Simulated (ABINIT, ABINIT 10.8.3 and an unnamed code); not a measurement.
## Do two plane-wave codes agree on NbInO4 (P2/c)?

At matched settings, how closely do two programs agree for NbInO4 (P2/c)?

Calculated with ABINIT 10.8.3 and the unnamed code; LDA and many-body steps on it, plane waves.

Most raw output is cut from this account.

## Step 1: The starting structure

It takes space group P2/c (No. 13, monoclinic). Conventional cell: a = 4.835 Å, b = 5.771 Å, c = 5.144 Å, α = 90.00°, β = 91.13°, γ = 90.00°. Nb has 6 O at 1.88 to 2.15 Å nearest. Nearest to In lie 6 O at 2.10 to 2.23 Å. Nearest to O lie 1 Nb at 1.88 Å and 2 In at 2.15 to 2.23 Å. O has 2 Nb at 1.98 to 2.15 Å and 1 In at 2.10 Å nearest. Farther neighbours and most contacts between anions are not listed.

The cell and positions come from the Crystallography Open Database and are kept as given unless a step says otherwise.

## Step 2: Empty states on the mesh, 2×2×2 mesh, 534 bands

This step: ABINIT 10.8.3; DFT, LDA, plane waves, norm-conserving pseudopotentials.

The sums over transitions need many empty states on a uniform mesh; this step solves for them.

run.abi

```
acell 3*1.0 Angstrom
rprim 
  4.835500000000 0.000000000000 -0.000000000000
  0.000000000000 5.770900000000 0.000000000000
  -0.101444525800 0.000000000000 5.142999611900
ntypat 3
znucl 41 49 8
natom 12
typat 1 1 2 2 3 3 3 3 3 3 3 3
xred 
  0.000000000000 0.177900000000 0.250000000000
  0.000000000000 0.822100000000 0.750000000000
  0.500000000000 0.682500000000 0.250000000000
  0.500000000000 0.317500000000 0.750000000000
  0.260000000000 0.618000000000 0.901000000000
  0.740000000000 0.618000000000 0.599000000000
  0.740000000000 0.382000000000 0.099000000000
  0.260000000000 0.382000000000 0.401000000000
  0.217000000000 0.898000000000 0.438000000000
  0.783000000000 0.898000000000 0.062000000000
  0.783000000000 0.102000000000 0.562000000000
  0.217000000000 0.102000000000 0.938000000000
pp_dirpath "pseudos"
pseudos "Nb.upf, In.upf, O.upf"
ecut 42
ngkpt 2 2 2
nshiftk 1
shiftk 0 0 0
kptopt 1
chksymbreak 0
iscf -2
irdden 1
istwfk *1
nband 534
nbdbuf 48
tolwfr 1e-09
nstep 60
prtvol 0
indata_prefix "in"
outdata_prefix "out"
tmpdata_prefix "tmp"
```

Launch:

```
$ OMP_NUM_THREADS=2 mpirun -n 8 abinit run.abi > log
```

On 8 MPI ranks of Arm Neoverse V2, shared host.

This step gave:

| Item | Value |
| --- | --- |
| gap | 3.324 eV |
| k of the valence top | 0.5, 0, 0 |
| k of the conduction bottom | 0, 0.5, 0 |
| least direct gap | 3.370 eV |
| k points computed | 8 |
| lowest point of the top converged band, above the valence top | 110.6219 eV |

On this mesh the gap is 3.324 eV.

The density comes from a self-consistent run that is not shown.

## Step 3: Screening, 2×2×2 mesh, 232 bands, screening to 141.5 eV

The RPA dielectric matrix is built and inverted for each q.

This step: RPA screening on LDA, plane waves, norm-conserving pseudopotentials.

Changes to run.abi since step 2:

```diff
@@ -30,10 +30,11 @@
 chksymbreak 0
-iscf -2
-irdden 1
 istwfk *1
-nband 534
-nbdbuf 48
-tolwfr 1e-09
-nstep 60
-prtvol 0
+occopt 1
+irdwfk 1
+optdriver 3
+nband 232
+ecuteps 5.2
+inclvkb 2
+awtr 1
+symchi 1
 indata_prefix "in"
```

Launch:

```
$ OMP_NUM_THREADS=1 mpirun -n 16 abinit run.abi > log
```

Hardware: 16 MPI ranks.

This step gave:

```
ε∞ with local fields, on this mesh, along the program's q direction : 5.404
the same without local fields                                       : 5.855
plasma frequency                                                    : 33.38 eV
plane waves in the screening matrix                                 : 539
```

Local fields lower ε∞ by 8 %. On a Γ-centred mesh this coarse the value itself is usually too large, while a short band sum pulls it down.

## Step 4: ABINIT, norm-conserving, Godby-Needs plasmon pole

The self-energy is evaluated for the states that the input lists, and the levels follow from it, in one-shot runs by the linearised quasiparticle equation.

This step: G0W0 on LDA, plane waves, norm-conserving pseudopotentials.

Changes to run.abi since step 3:

```diff
@@ -33,8 +33,19 @@
 irdwfk 1
-optdriver 3
+optdriver 4
 nband 232
+gwcalctyp 0
+ecutsigx 42
+symsigma 1
+nkptgw 3
+kptgw 
+  0.5000000000 0.0000000000 0.0000000000
+  0.0000000000 0.5000000000 0.0000000000
+  0.0000000000 0.0000000000 0.0000000000
+bdgw 
+  57 61
+  57 60
+  57 60
 ecuteps 5.2
-inclvkb 2
-awtr 1
-symchi 1
+irdscr 1
+ppmodel 1
 indata_prefix "in"
```

On 16 MPI ranks.

Numbers from this step:

| Quantity | Value |
| --- | --- |
| G0W0 gap on the points computed | 5.02 eV |
| starting gap on the mesh | 3.324 eV |
| k of the valence top | 0, 0.5, 0 |
| k of the conduction bottom | 0, 0.5, 0 |
| Z at the valence top | 0.784 |
| Z at the conduction bottom | 0.824 |
| least direct G0W0 gap on the computed points | 5.02 eV |

The gap on the mesh goes from 3.32 eV to 5.02 eV, a correction of +1.70 eV.

## Step 5: Screening, 2×2×2 mesh, 232 bands, screening to 141.5 eV

This step: RPA screening on LDA, plane waves, norm-conserving pseudopotentials.

Changes to run.abi since step 4:

```diff
@@ -33,19 +33,14 @@
 irdwfk 1
-optdriver 4
+optdriver 3
 nband 232
-gwcalctyp 0
-ecutsigx 42
-symsigma 1
-nkptgw 3
-kptgw 
-  0.5000000000 0.0000000000 0.0000000000
-  0.0000000000 0.5000000000 0.0000000000
-  0.0000000000 0.0000000000 0.0000000000
-bdgw 
-  57 61
-  57 60
-  57 60
 ecuteps 5.2
-irdscr 1
-ppmodel 1
+inclvkb 2
+awtr 1
+symchi 1
+gwcalctyp 2
+nfreqre 16
+freqremax 40 eV
+nfreqim 8
+spmeth 1
+nomegasf 120
 indata_prefix "in"
```

Hardware: 16 MPI ranks.

This step gave:

| Property | Result |
| --- | --- |
| ε∞ with local fields, on this mesh, along the program's q direction | 5.485 |
| the same without local fields | 5.949 |
| plasma frequency | 33.38 eV |
| plane waves in the screening matrix | 539 |

## Step 6: ABINIT, norm-conserving, contour deformation

This step: G0W0 on LDA, plane waves, norm-conserving pseudopotentials.

Changes to run.abi since step 5:

```diff
@@ -33,14 +33,19 @@
 irdwfk 1
-optdriver 3
+optdriver 4
 nband 232
+gwcalctyp 2
+ecutsigx 42
+symsigma 1
+nkptgw 3
+kptgw 
+  0.5000000000 0.0000000000 0.0000000000
+  0.0000000000 0.5000000000 0.0000000000
+  0.0000000000 0.0000000000 0.0000000000
+bdgw 
+  57 61
+  57 60
+  57 60
 ecuteps 5.2
-inclvkb 2
-awtr 1
-symchi 1
-gwcalctyp 2
-nfreqre 16
-freqremax 40 eV
-nfreqim 8
-spmeth 1
-nomegasf 120
+irdscr 1
+gwmem 01
 indata_prefix "in"
```

Hardware: 16 MPI ranks.

This step gave:

```yaml
g0w0_gap_on_the_points_computed: 4.968 eV
starting_gap_on_the_mesh: 3.324 eV
k_of_the_valence_top: 0.5, 0, 0
k_of_the_conduction_bottom: 0, 0.5, 0
z_at_the_valence_top: 0.731
z_at_the_conduction_bottom: 0.782
least_direct_g0w0_gap_on_the_computed_points: 4.970 eV
```

Against G0W0 in ABINIT (2×2×2 mesh, 232 bands, screening to 141.5 eV, Godby-Needs plasmon pole), the gap moves by −0.052 eV.

## Step 7: unnamed code, norm-conserving, Godby-Needs plasmon pole

This step: unnamed code; G0W0 on LDA, plane waves, norm-conserving pseudopotentials.

Now the one-shot GW correction: screening in the RPA, then the self-energy of the levels asked for.

input.yaml

```yaml
crystal:
  lattice:
    - [4.8355, 0.0, 0.0]
    - [0.0, 5.7709, 0.0]
    - [-0.1014445258, 0.0, 5.1429996119]
  atoms:
    - { symbol: Nb, position: [0.0, 0.1779, 0.25] }
    - { symbol: Nb, position: [0.0, 0.8221, 0.75] }
    - { symbol: In, position: [0.5, 0.6825, 0.25] }
    - { symbol: In, position: [0.5, 0.3175, 0.75] }
    - { symbol: O, position: [0.26, 0.618, 0.901] }
    - { symbol: O, position: [0.74, 0.618, 0.599] }
    - { symbol: O, position: [0.74, 0.382, 0.099] }
    - { symbol: O, position: [0.26, 0.382, 0.401] }
    - { symbol: O, position: [0.217, 0.898, 0.438] }
    - { symbol: O, position: [0.783, 0.898, 0.062] }
    - { symbol: O, position: [0.783, 0.102, 0.562] }
    - { symbol: O, position: [0.217, 0.102, 0.938] }
kpoints:
  mp_grid: { grid: [2, 2, 2] }
hamiltonian:
  xc: lda
  pseudopotentials: { kind: nc, accuracy: stringent }
scf:
  occupations: { method: fixed }
gw:
  n_empty_bands: 174
  ecut_chi: 141.5
  qp_bands: [v2, c2]
  qp_kpoints: [[0.5, 0.0, 0.0], [0.0, 0.5, 0.0], [0.0, 0.0, 0.0]]
  screening: { model: godby_needs }
  pair_densities: pseudo
  plasmon_pole_fit_frequency: 33.3838
basis:
  ecutwfc: 1142.88
```

Launch:

```
$ dft run input.yaml --threads 16 --pin off --max-ram 29491MiB --backend cpu --events-out ev --progress --plain --runs-dir out
```

It took 19 s on 16 threads; peak memory 3.2 GiB; 4.7 min of CPU time.

Numbers from this step:

```yaml
g0w0_gap_on_the_points_computed: 5.058 eV
starting_gap_on_the_mesh: 3.315 eV
z_at_the_valence_top: 0.7792
z_at_the_conduction_bottom: 0.8211
k_of_the_valence_top: 0, -0.5, 0
k_of_the_conduction_bottom: 0, -0.5, 0
gap_by_the_linearised_equation: 5.068 eV
```

Against G0W0 in ABINIT (2×2×2 mesh, 232 bands, screening to 141.5 eV, Godby-Needs plasmon pole), the gap moves by +0.038 eV.

## Step 8: unnamed code, PAW, contour deformation

This step: G0W0 on LDA, plane waves, PAW.

Changes to input.yaml since step 7:

```diff
@@ -22,3 +22,2 @@
   xc: lda
-  pseudopotentials: { kind: nc, accuracy: stringent }
 scf:
@@ -30,6 +29,2 @@
   qp_kpoints: [[0.5, 0.0, 0.0], [0.0, 0.5, 0.0], [0.0, 0.0, 0.0]]
-  screening: { model: godby_needs }
-  pair_densities: pseudo
-  plasmon_pole_fit_frequency: 33.3838
-basis:
-  ecutwfc: 1142.88
+  screening: { model: contour_deformation }
```

Run time: 13 s. Hardware: 16 threads; peak memory 1.3 GiB; 2.9 min of CPU time.

This step gave:

| Quantity | Value |
| --- | --- |
| G0W0 gap on the points computed | 4.983 eV |
| starting gap on the mesh | 3.320 eV |
| Z at the valence top | 0.7392 |
| Z at the conduction bottom | 0.7818 |
| k of the valence top | 0, -0.5, 0 |
| k of the conduction bottom | 0, -0.5, 0 |
| gap by the linearised equation | 5.022 eV |

Against G0W0 in ABINIT (2×2×2 mesh, 232 bands, screening to 141.5 eV, contour deformation), the gap moves by +0.015 eV.

## Step 9: unnamed code, norm-conserving, contour deformation

This step: G0W0 on LDA, plane waves, norm-conserving pseudopotentials.

Changes to input.yaml since step 8:

```diff
@@ -22,2 +22,3 @@
   xc: lda
+  pseudopotentials: { kind: nc, accuracy: stringent }
 scf:
@@ -30 +31,4 @@
   screening: { model: contour_deformation }
+  pair_densities: pseudo
+basis:
+  ecutwfc: 1142.88
```

Run time: 23 s. Hardware: 16 threads; peak memory 3.2 GiB; 5.6 min of CPU time.

Numbers from this step:

```
G0W0 gap on the points computed : 5.008 eV
starting gap on the mesh        : 3.315 eV
k of the valence top            : -0.5, 0, 0
k of the conduction bottom      : 0, -0.5, 0
gap by the linearised equation  : 5.039 eV
```

Against G0W0 in ABINIT (2×2×2 mesh, 232 bands, screening to 141.5 eV, contour deformation), the gap moves by +0.040 eV.

## Step 10: Side by side

Times are wall times on the hardware named with each run, good to a factor of about two.

```
                                              run   mesh  bands  screening cutoff (eV)  DFT gap (eV)  gap on the mesh (eV)  direct (eV)  ε∞ used     time
ABINIT, norm-conserving, Godby-Needs plasmon pole  2×2×2    232                  141.5         3.324                 5.020        5.020     5.40        -
     ABINIT, norm-conserving, contour deformation  2×2×2    232                  141.5         3.324                 4.968        4.970     5.49        -
unnamed code, norm-conserving, Godby-Needs plasmon pole  2×2×2    232                  141.5         3.315                 5.058            -     5.30     19 s
                unnamed, PAW, contour deformation  2×2×2    224                  141.5         3.320                 4.983            -     5.33     13 s
    unnamed, norm-conserving, contour deformation  2×2×2    232                  141.5         3.315                 5.008            -     5.30     23 s
```

## Step 11: What came out

```json
{
 "ABINIT, norm-conserving, Godby-Needs plasmon pole": "5.020 eV",
 "ABINIT, norm-conserving, contour deformation": "4.968 eV",
 "unnamed code, norm-conserving, Godby-Needs plasmon pole": "5.058 eV",
 "unnamed code, PAW, contour deformation": "4.983 eV",
 "unnamed code, norm-conserving, contour deformation": "5.008 eV",
 "known limits": "not at the basis limit; no spin-orbit coupling; coarse k mesh"
}
```

**Reading.** The unnamed code, norm-conserving, Godby-Needs plasmon pole lies +0.038 eV from ABINIT, norm-conserving, Godby-Needs plasmon pole; the starts differ by −0.008 eV and the shifts by +0.047 eV. The unnamed code solves the quasiparticle equation for its root while ABINIT linearises it; linearised, the unnamed code gives 5.068 eV, +0.048 eV from ABINIT. The unnamed code, PAW, contour deformation lies +0.015 eV from ABINIT, norm-conserving, contour deformation; the starts differ by −0.003 eV and the shifts by +0.018 eV. The unnamed code solves the quasiparticle equation for its root while ABINIT linearises it; linearised, the unnamed code gives 5.023 eV, +0.055 eV from ABINIT. The unnamed code, norm-conserving, contour deformation lies +0.040 eV from ABINIT, norm-conserving, contour deformation; the starts differ by −0.008 eV and the shifts by +0.049 eV. The unnamed code solves the quasiparticle equation for its root while ABINIT linearises it; linearised, the unnamed code gives 5.039 eV, +0.071 eV from ABINIT. Rows with PAW differ in potentials and in the treatment of core-valence exchange; only pairs with norm-conserving files and the same frequency model test the programs themselves. The unnamed code builds its density on the GW mesh itself and its time holds the whole chain; ABINIT read a density from a denser mesh. Bands and cutoff are finite, so the gap is not at the basis limit. The miss can reach some tenths of an eV and take either sign; the mesh is an error of its own. In the G0W0 runs levels were corrected at 3 k points alone, so a gap called «on the mesh» is the least over those, and an edge elsewhere would be missed. A denser mesh or path gives a starting gap of 3.25 eV: the GW mesh misses a band edge, so its gaps are not the fundamental one. The 2×2×2 mesh is coarse for this cell (its supercell is 10 Å along the shortest edge). The RPA ε∞ on it, from the LDA start, is 5.09, 5.27 and 5.53; such meshes misread the long-range screening, most where the gap is narrow. The many-body steps are scalar-relativistic: spin-orbit coupling is not in them.

[Paths, hosts, dates, memory and timing lines, banners, echoed tables and standing remarks are left out of the program output.]

[Logs are printed without paths, hosts, clocks, repeated set-up lines and the standing remarks that a program may print on its own settings, such as how far it seeks lower states.]

[Runs of the session that timed out or met a known fault of the program may be left out.]

[Hosts, paths, dates, database ids (printed as entryN), source tags and the programs' standing remarks are cut or masked in the printed files.]

[G0W0 gaps are taken among the corrected bands and points alone; a level outside them can change the order at an edge.]

[Where the unnamed code stands beside ABINIT at settings called matched, ABINIT's density can come from a denser mesh and the files from another edition; pairs whose starting gaps differed by over 0.03 eV were left out, so agreement reads better than it is.]
